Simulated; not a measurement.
**V_Be (site 1) (+1) in a 120-atom cell of Be3N2 (P6_3/mmc)**

Aim: the structure, spin and electronic states of V_Be (site 1) in Be3N2 (P6_3/mmc) with charge +1. The model is a cell of 120 host atoms with 1 Be taken out.

Main program and level: unnamed code; plane-wave PAW DFT, PBEsol and r2SCAN; relaxation and single points of a defect supercell at fixed charge in a uniform background.

Report form: the programs' logs are mostly left out.

**1. Set-up**

The cell holds 119 atoms: 71 Be and 48 N. Its edges and angles: a = 9.829 Å, b = 9.829 Å, c = 9.710 Å, α = 90.0°, β = 90.0°, γ = 120.0°. It derives from Be3N2 (space group P6_3/mmc). Nearest the centre at fractional (0.500, 0.667, 0.578): N117 at 1.67 Å, N111 at 1.81 Å, N54 at 1.81 Å, N112 at 1.81 Å, Be100 at 2.23 Å, Be42 at 2.23 Å, Be99 at 2.23 Å, Be105 at 2.34 Å. The cell carries charge +1.

The host's dielectric constants go in as inputs: (4.54, 4.54, 5.47) for the electrons alone, (11.71, 11.71, 32.82) with the ions, from a response run on this crystal (DFPT, PBEsol) at that run's own cell.

The cell's shortest repeat is 9.7 Å.

The run is spin-polarised, with the moment locked to 3 μB.

**2. Geometry, PBEsol**

Random displacements of about 0.05 Å break the site symmetry at the start, so that the relaxation can reach a distorted minimum if there is one. Forces are taken at one point at (¼, ¼, ¼). The cell holds 1 electron fewer than the neutral one, with a uniform background that keeps it neutral on the whole. The moment is locked at 3 μB to get this spin state; other moments, where tried, are runs of their own.

qp1_M3.relax/input.yaml

```yaml
crystal:
  lattice:
    - [4.25594168, 2.45716908, 0.0]
    - [-4.25594168, 2.45716908, 0.0]
    - [0.0, 0.0, 9.71005664]
  atoms:
    - { symbol: Be, position: [0.0, 0.66666667, 0.07824696] }
    - { symbol: Be, position: [0.33333333, 0.33333333, 0.07824696] }
    - { symbol: Be, position: [0.66666667, 0.0, 0.07824696] }
    - { symbol: Be, position: [0.0, 0.33333333, 0.57824696] }
    - { symbol: Be, position: [0.33333333, 0.0, 0.57824696] }
    - { symbol: Be, position: [0.66666667, 0.66666667, 0.57824696] }
    - { symbol: Be, position: [0.0, 0.33333333, 0.92175304] }
    - { symbol: Be, position: [0.33333333, 0.0, 0.92175304] }
    - { symbol: Be, position: [0.66666667, 0.66666667, 0.92175304] }
    - { symbol: Be, position: [0.0, 0.66666667, 0.42175304] }
    - { symbol: Be, position: [0.33333333, 0.33333333, 0.42175304] }
    - { symbol: Be, position: [0.66666667, 0.0, 0.42175304] }
    - { symbol: Be, position: [0.0, 0.0, 0.25] }
    - { symbol: Be, position: [0.33333333, 0.66666667, 0.25] }
    - { symbol: Be, position: [0.66666667, 0.33333333, 0.25] }
    - { symbol: Be, position: [0.0, 0.0, 0.75] }
    - { symbol: Be, position: [0.33333333, 0.66666667, 0.75] }
    - { symbol: Be, position: [0.66666667, 0.33333333, 0.75] }
    - { symbol: "N", position: [0.0, 0.0, 0.0] }
    - { symbol: "N", position: [0.33333333, 0.66666667, 0.0] }
    - { symbol: "N", position: [0.66666667, 0.33333333, 0.0] }
    - { symbol: "N", position: [0.0, 0.0, 0.5] }
    - { symbol: "N", position: [0.33333333, 0.66666667, 0.5] }
    - { symbol: "N", position: [0.66666667, 0.33333333, 0.5] }
    - { symbol: "N", position: [0.0, 0.66666667, 0.25] }
    - { symbol: "N", position: [0.33333333, 0.33333333, 0.25] }
    - { symbol: "N", position: [0.66666667, 0.0, 0.25] }
    - { symbol: "N", position: [0.0, 0.33333333, 0.75] }
    - { symbol: "N", position: [0.33333333, 0.0, 0.75] }
    - { symbol: "N", position: [0.66666667, 0.66666667, 0.75] }
  supercell: [2, 2, 1]
  defects: [{ vacancy: 93 }]
total_charge: 1
basis:
  ecutwfc: 420
  xc_grid: 2
hamiltonian:
  xc: pbesol
kpoints:
  mp_grid: { grid: [1, 1, 1], shift: [0.25, 0.25, 0.25] }
magnetization:
  spin_polarized: true
  initial_magnetization: 3
  spin_locking: { lock_magnetization: hard }
scf:
  occupations: { method: fixed }
  max_iter: 60
output:
  forces: true
  charged_corrections:
    epsilon: [4.54, 4.54, 5.47]
    static_epsilon: [11.71, 11.71, 32.82]
relax:
  f_tol: 0.02
  max_steps: 80
  random_displacement: { amplitude: 0.05, seed: 6055 }
checkpoint:
  write: "../qp1_M3.relax.run"
  compress: false
  write_wavefunctions: true
  write_every: 100000
```

Run with:

```bash
dft run input.yaml --threads 4 --pin off --max-ram 7536MiB --backend cpu --events-out ev --progress --plain --runs-dir out
```

Elapsed: 10 min, on 4 threads of Arm Neoverse V1, shared host; peak memory 2.9 GiB; 40 min of CPU time.

The steps of the relaxation:

```csv
step,energy less that of the first step (eV),largest force component (eV/Å)
1,0.0000,1.9044
2,-2.1900,1.1598
3,-3.4374,0.3018
4,-3.6005,0.2945
5,-3.6248,0.1254
6,-3.6345,0.0497
7,-3.6376,0.0354
8,-3.6404,0.0497
9,-3.6438,0.1037
10,-3.6170,0.2723
11,-3.6489,0.1043
12,-3.5516,0.4566
13,-3.6559,0.1063
14,-3.6446,0.2933
15,-3.6646,0.0949
16,-3.6699,0.0863
17,-3.6732,0.0896
18,-3.6758,0.0242
19,-3.6760,0.0186
```

Relaxation steps 10, 12, 14 were tried and not accepted.

The atoms that moved most (Å, from the sites as typed, ahead of the random displacement, the mean shift of all atoms taken out):

```
 atom      dx      dy      dz  length
Be106  -0.002  -0.095  -0.485   0.494
 Be48   0.055   0.045  -0.457   0.462
Be105  -0.054   0.042  -0.446   0.451
 Be14  -0.001   0.035   0.270   0.273
 Be73   0.023  -0.001   0.266   0.267
Be104  -0.024  -0.001   0.260   0.261
 Be42  -0.001   0.162   0.112   0.197
Be100  -0.138  -0.082   0.113   0.196
```

The largest force component ends at 0.0186 eV/Å, within the tolerance of 0.02 eV/Å. The energy fell by 3.68 eV, counted from the randomly displaced start.

Neighbours of the ideal centre at the end:

```csv
atom,distance (Å)
N117,1.802
N112,1.854
N54,1.855
N111,1.856
Be106,1.948
Be48,1.982
Be105,1.991
Be42,2.036
Be100,2.039
Be99,2.040
```

**3. Levels and charges at this geometry**

Defect states can disperse in a cell of this size, so the energy is taken again at a 2×2×2 shifted mesh, on the relaxed structure. This run also reports how far each state near the gap is spread, and the spin density at the nuclei.

The sampling is now a 2×2×2 shifted mesh.

qp1_M3.point/input.yaml

```yaml
crystal:
  checkpoint: "../qp1_M3.relax.run"
  host: checkpoint
total_charge: 1
basis:
  ecutwfc: 420
  xc_grid: 2
hamiltonian:
  xc: pbesol
kpoints:
  mp_grid: { grid: [2, 2, 2], shift: [0.5, 0.5, 0.5] }
magnetization:
  spin_polarized: true
  initial_magnetization: 3
  spin_locking: { lock_magnetization: hard }
scf:
  occupations: { method: fermi_dirac, width: 0.01 }
  max_iter: 60
output:
  forces: true
  eigenvalues: true
  charged_corrections:
    epsilon: [4.54, 4.54, 5.47]
    static_epsilon: [11.71, 11.71, 32.82]
    defect_position: [0.5, 0.666667, 0.578247]
  eigenstates: { localisation: true }
  populations: true
  efg: {}
checkpoint:
  read: "../qp1_M3.relax.run"
  write: "../qp1_M3.point.run"
  compress: false
  write_wavefunctions: false
  write_every: 100000
```

Wall time 5 min (4 threads); peak memory 5.2 GiB.

Under PBEsol at a 2×2×2 shifted mesh the largest force component on this structure is 0.32 eV/Å, so it isn't at rest in these settings.

States next to the filling edge at the first k-point, on the run's own zero (eigenstates.tsv). The participation number counts the atoms that a state is spread over, of 119; bands count from 0.

```csv
spin,band,energy (eV),occupation,participation,largest share on,share
down,184,7.112,1.00,50.6,N87,0.05
down,185,7.131,1.00,63.1,N26,0.03
down,186,7.178,1.00,43.3,N117,0.09
down,187,7.292,1.00,54.2,N114,0.04
down,188,7.338,1.00,50.4,N117,0.07
down,189,7.433,0.79,43.9,N117,0.08
down,190,7.628,0.00,11.4,N117,0.26
down,191,7.777,0.00,27.6,N117,0.14
down,192,12.210,0.00,105.7,Be100,0.02
down,193,12.308,0.00,88.4,Be46,0.03
down,194,12.313,0.00,76.0,Be13,0.03
up,186,7.072,1.00,60.0,N117,0.05
up,187,7.183,1.00,53.2,N114,0.04
up,188,7.247,1.00,58.8,N117,0.05
up,189,7.260,1.00,51.2,N117,0.05
up,190,7.307,1.00,40.6,N117,0.09
up,191,7.579,1.00,59.6,N117,0.05
up,192,12.198,0.00,105.8,Be100,0.02
up,193,12.296,0.00,88.7,Be46,0.03
up,194,12.302,0.00,76.0,Be13,0.03
up,195,12.825,0.00,88.3,Be17,0.03
up,196,12.847,0.00,70.6,Be18,0.04
```

Valence electrons by atom (Löwdin), nearest atoms first, with the excess over far atoms of the same element, which can also hold differences between inequivalent host sites (the log counts sites from 0):

```
 atom  distance from the centre (Å)  electrons  excess
 N117                          1.80      6.543  -0.260
 N112                          1.85      6.776  -0.027
  N54                          1.86      6.777  -0.026
 N111                          1.86      6.776  -0.027
Be106                          1.95      0.507  -0.011
 Be48                          1.98      0.506  -0.012
Be105                          1.99      0.507  -0.012
 Be42                          2.04      0.521   0.002
```

The largest moments in the atoms' spheres: N117 0.33, N59 0.09, N119 0.09, N89 0.09, N30 0.09, N60 0.08 μB.

Contact couplings A = (2/3) μ0 ge μB gN μN ρs / (2S h), for each element's most abundant magnetic isotope:

```
 atom  isotope  distance from the centre (Å)  contact spin density (e/Å³)  A (MHz)
 N117      14N                          1.80                        0.135      2.2
 Be96      9Be                          3.42                      -0.0385      1.2
 N119      14N                          3.25                       0.0661      1.1
  N59      14N                          3.24                       0.0654      1.0
  N89      14N                          3.25                       0.0632      1.0
  N30      14N                          3.25                       0.0606      1.0
 Be48      9Be                          1.98                      -0.0308      1.0
Be105      9Be                          1.99                      -0.0306      0.9
Be106      9Be                          1.95                      -0.0259      0.8
  N60      14N                          3.26                       0.0486      0.8
```

**4. Single point, r2SCAN**

r2SCAN on the same structure is run to see how far the result rests on the functional, though not on the errors that semilocal functionals share; the sampling changes too, to one point at (¼, ¼, ¼), so differences hold both changes.

The sampling is now one point at (¼, ¼, ¼).

qp1_M3.r2scan/input.yaml

```yaml
crystal:
  checkpoint: "../qp1_M3.relax.run"
  host: checkpoint
total_charge: 1
basis:
  ecutwfc: 500
  xc_grid: 2
hamiltonian:
  xc: r2scan
kpoints:
  mp_grid: { grid: [1, 1, 1], shift: [0.25, 0.25, 0.25] }
magnetization:
  spin_polarized: true
  initial_magnetization: 3
  spin_locking: { lock_magnetization: hard }
scf:
  occupations: { method: fermi_dirac, width: 0.01 }
  max_iter: 60
output:
  forces: true
  eigenvalues: true
  charged_corrections:
    epsilon: [4.54, 4.54, 5.47]
    static_epsilon: [11.71, 11.71, 32.82]
    defect_position: [0.5, 0.666667, 0.578247]
checkpoint:
  write: "../qp1_M3.r2scan.run"
  compress: false
  write_wavefunctions: false
  write_every: 100000
```

The job ended after 2.1 min (4 threads; peak memory 3.5 GiB; 8.1 min of CPU time).

Under r2SCAN at one point at (¼, ¼, ¼) the largest force component on this structure is 0.20 eV/Å, so it isn't at rest in these settings.

The largest moments in the atoms' spheres: N117 0.40, N119 0.10, N89 0.10, N59 0.09, N30 0.09, N60 0.08 μB.

**5. One more run at this charge**

The first relaxation is repeated from undisplaced atoms, with a change in its input.

qp1_M3.try0/input.yaml

```yaml
crystal:
  lattice:
    - [4.25594168, 2.45716908, 0.0]
    - [-4.25594168, 2.45716908, 0.0]
    - [0.0, 0.0, 9.71005664]
  atoms:
    - { symbol: Be, position: [0.0, 0.66666667, 0.07824696] }
    - { symbol: Be, position: [0.33333333, 0.33333333, 0.07824696] }
    - { symbol: Be, position: [0.66666667, 0.0, 0.07824696] }
    - { symbol: Be, position: [0.0, 0.33333333, 0.57824696] }
    - { symbol: Be, position: [0.33333333, 0.0, 0.57824696] }
    - { symbol: Be, position: [0.66666667, 0.66666667, 0.57824696] }
    - { symbol: Be, position: [0.0, 0.33333333, 0.92175304] }
    - { symbol: Be, position: [0.33333333, 0.0, 0.92175304] }
    - { symbol: Be, position: [0.66666667, 0.66666667, 0.92175304] }
    - { symbol: Be, position: [0.0, 0.66666667, 0.42175304] }
    - { symbol: Be, position: [0.33333333, 0.33333333, 0.42175304] }
    - { symbol: Be, position: [0.66666667, 0.0, 0.42175304] }
    - { symbol: Be, position: [0.0, 0.0, 0.25] }
    - { symbol: Be, position: [0.33333333, 0.66666667, 0.25] }
    - { symbol: Be, position: [0.66666667, 0.33333333, 0.25] }
    - { symbol: Be, position: [0.0, 0.0, 0.75] }
    - { symbol: Be, position: [0.33333333, 0.66666667, 0.75] }
    - { symbol: Be, position: [0.66666667, 0.33333333, 0.75] }
    - { symbol: "N", position: [0.0, 0.0, 0.0] }
    - { symbol: "N", position: [0.33333333, 0.66666667, 0.0] }
    - { symbol: "N", position: [0.66666667, 0.33333333, 0.0] }
    - { symbol: "N", position: [0.0, 0.0, 0.5] }
    - { symbol: "N", position: [0.33333333, 0.66666667, 0.5] }
    - { symbol: "N", position: [0.66666667, 0.33333333, 0.5] }
    - { symbol: "N", position: [0.0, 0.66666667, 0.25] }
    - { symbol: "N", position: [0.33333333, 0.33333333, 0.25] }
    - { symbol: "N", position: [0.66666667, 0.0, 0.25] }
    - { symbol: "N", position: [0.0, 0.33333333, 0.75] }
    - { symbol: "N", position: [0.33333333, 0.0, 0.75] }
    - { symbol: "N", position: [0.66666667, 0.66666667, 0.75] }
  supercell: [2, 2, 1]
  defects: [{ vacancy: 93 }]
total_charge: 1
basis:
  ecutwfc: 420
  xc_grid: 2
hamiltonian:
  xc: pbesol
kpoints:
  mp_grid: { grid: [1, 1, 1], shift: [0.25, 0.25, 0.25] }
magnetization:
  spin_polarized: true
  initial_magnetization: 3
  spin_locking: { lock_magnetization: hard }
scf:
  occupations: { method: fermi_dirac, width: 0.01 }
  max_iter: 60
output:
  forces: true
  charged_corrections:
    epsilon: [4.54, 4.54, 5.47]
    static_epsilon: [11.71, 11.71, 32.82]
    defect_position: [0.5, 0.666667, 0.578247]
relax:
  f_tol: 0.02
  max_steps: 40
  escape_saddle: false
```

The job ended after 8 min (4 threads; peak memory 2.8 GiB; 31 min of CPU time).

The change under test: symmetric start. Keys that steer the run, such as step limits, occupations and the start, can differ too, as the input shows.

Relaxation path:

```csv
step,energy less that of the first step (eV),largest force component (eV/Å)
1,0.0000,1.1354
2,-0.5264,0.6245
3,-0.8624,0.3034
4,-0.9194,0.2140
5,-1.0541,0.1571
6,-1.1170,0.1273
7,-1.1257,0.1207
8,-1.1357,0.1295
9,-1.1522,0.1662
10,-0.6449,1.8065
11,-1.1613,0.0870
12,-1.1643,0.0350
13,-1.1654,0.0348
14,-1.1658,0.0269
15,-1.1661,0.0116
16,-1.1661,0.0116
```

Relaxation step 10 was tried and not accepted.

Forces are held to the 2 operations that the run works with; a distortion that breaks them can't arise in this run.

The atoms that moved most (Å):

```csv
atom,dx,dy,dz,length
Be106,0.000,-0.094,-0.487,0.496
Be105,-0.054,0.043,-0.452,0.457
Be48,0.054,0.043,-0.452,0.457
Be14,0.000,0.035,0.276,0.278
Be104,-0.023,-0.002,0.259,0.260
Be73,0.023,-0.002,0.259,0.260
Be42,0.000,0.164,0.111,0.198
Be99,0.137,-0.082,0.112,0.195
```

With the change (symmetric start) the relaxation ends 0.001 eV below the first, level with it.

From the caveats of place-levels on the PBEsol run of this state at a 2×2×2 shifted mesh, each cut to its opening words:

- charge +1 (3 μB): it parts from the run at its places by a charge that spreads by about 3.2 Å along one vector (1.7 Å or more is wide), by its potential at epsilon [4.54, 4.54, [...]
- charge +1 (3 μB): the host's ions (past the first shell or, of a walk that freed a part, those that it held) aren't shown at rest: they stand up to 0.490 Å off their sites, 3.70 [...]
- charge +1 (3 μB): the far atoms show a dipole or second moment of the defect's charge, for which the correction takes or leaves out 3.059 eV: further moments aren't read, and [...]
- charge +1 (3 μB): its sublattices stand up to 0.0418 Å off the host's, which by the two runs' forces adds about +0.02 eV to its energy against the host's, and moves the band [...]
- charge +1 (3 μB): its displacements don't fall off away from the defect: farther atoms stand 0.037 Å off the host's places
- charge +1 (3 μB): its moments are held at its close (magnetization.spin_locking), by a field of 0.105 eV a Bohr magneton, and its energy and levels are of the state that this [...]

The relaxation ends 9.8 meV an atom lower, with a largest force component of 0.012 eV/Å.

**6. Summary of results**

```json
{"charge": "+1", "total moment": "3.00 μB, locked in the input", "energy over the lowest state of this charge, uncorrected": "0.18 eV", "energy gained in the first finished relaxation of this state as set up": "3.68 eV, from the randomly displaced start", "largest displacement from the ideal sites (PBEsol)": "0.49 Å", "atoms nearest to the centre (PBEsol)": "N 1.80, N 1.85, N 1.86, N 1.86, Be 1.95, Be 1.98, Be 1.99, Be 2.04, Be 2.04, Be 2.04 Å", "states at the filling edge": "filled in part", "largest moment in an atom's sphere": "0.40 μB on N117"}
```

What this shows: At charge +1 the cell relaxes by 3.68 eV from its start (a figure that depends in part on that start) in its first finished relaxation; after the last one (PBEsol) atoms stand up to 0.49 Å from the ideal sites. place-levels (PBEsol) holds charge +1 at 1 μB (lowest) and 3 μB (0.18 eV over the lowest), and puts (+1/0) at -0.01 eV (with band filling) (no change of the lowest state) above the valence top, with a gap of 3.25 eV. Another run of this charge, with another spin or start, lies 0.18 eV lower under PBEsol at a 2×2×2 shifted mesh, a margin that sampling or further relaxation can turn. The energy fell by 3.676 eV from the randomly displaced start; against the sites as typed, Be106 ends farthest off, by 0.49 Å, once the mean shift is taken out. Under PBEsol at a 2×2×2 shifted mesh the largest force component on this structure is 0.32 eV/Å, so it isn't at rest in these settings. Under PBEsol at a 2×2×2 shifted mesh, some levels at the filling edge are filled in part, under a smearing of 0.01 eV. Under PBEsol the spin or a carrier reads as spread out; as far as it is, those hyperfine couplings shrink as the cell grows and aren't those of a centre alone. With the change (symmetric start) the relaxation ends 0.001 eV below the first, level with it. Keep in mind: PBEsol makes the gap too small and tends to spread out bound carriers; force components of up to 0.32 eV/Å remain in a run at the final settings.

[Logs are printed without paths, hosts, clocks, repeated set-up lines and the standing remarks that a program may print on its own settings, such as how far it seeks lower states.]

[Hosts, paths, dates, database ids (printed as entryN), source tags and the programs' standing remarks are cut or masked in the printed files.]

[A defect's name tells the site on which it was built; relaxed atoms can leave that site.]

[For some hosts the program warned that the k-mesh of the response run may be too coarse for force constants and the static dielectric constant; such warnings are not shown here.]
